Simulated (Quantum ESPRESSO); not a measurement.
```json
{"subject": "Bands by layer and vacuum level of monolayer InSe, strain +2 %", "lattice_ang": [[4.08, 0.0, 0.0], [-2.04, 3.5334, 0.0], [0.0, 0.0, 20.3577]], "atoms": [["Se", 0.3333, 0.6667, 0.6281], ["In", 0.6667, 0.3333, 0.5679], ["In", 0.6667, 0.3333, 0.4322], ["Se", 0.3333, 0.6667, 0.372]], "method": "DFT, PBEsol, plane waves, ultrasoft GBRV pseudopotentials, scalar-relativistic", "program": "Quantum ESPRESSO 7.5", "settings_of_one_run": "cutoff 544.2 eV, 6×6×1 k-mesh, fd occupations, smearing width 0.02 eV, gbrv-pbesol-1.5, 27 bands, spectral half width 0.2 eV, supercell matrix ([1, 0, 0], [0, 1, 0], [0, 0, 1]), primitive lattice ([4.08, 0.0, 0.0], [-2.04, 3.533382, 0.0], [0.0, 0.0, 20.357712]) Å, weights of the smooth orbitals' plane-wave coefficients, renormalised", "notes": "Spin–orbit coupling is left out, which matters for the heavy atoms here. The affinity uses the Kohn–Sham gap, which is too small, so the true affinity is lower and the true ionisation potential usually higher.", "results": {"ionisation_potential": "5.87 eV", "electron_affinity_kohn_sham": "4.63 eV"}}
```

Measured cost of this study's runs, whether or not they are used above (InSe, 4 atoms, cutoff 544.2 eV), on shared hosts:

| program | run | level | k-mesh | hardware | wall time |
| --- | --- | --- | --- | --- | --- |
| Quantum ESPRESSO's pw.x | relaxation of atoms | PBEsol+D3(BJ) | 6×6×1 | 4 MPI ranks of Arm Neoverse V1 | 2.5 min |
| Quantum ESPRESSO's pw.x | SCF | PBEsol | 6×6×1 | 4 MPI ranks of Arm Neoverse V1 | 25 s |
| Quantum ESPRESSO's pp.x and average.x | post-processing | PBEsol | 6×6×1 | 1 thread of Arm Neoverse V1 | 2.3 s |
| Quantum ESPRESSO's pw.x | bands at fixed density | PBEsol | – | 4 MPI ranks of Arm Neoverse V1 | 63 s |

Each time is that of one step. Some steps read the files of earlier runs, which need not all be listed here.

[Logs are printed without paths, hosts, clocks, repeated set-up lines and the standing remarks that a program may print on its own settings, such as how far it seeks lower states.]

[Hosts, paths, dates, database ids (printed as entryN), source tags and the programs' standing remarks are cut or masked in the printed files.]

[Maps of the electrostatic potential energy from the unnamed code leave out the sawtooth potential of an applied field or a dipole correction, so their vacuum need not be flat; work functions include it.]
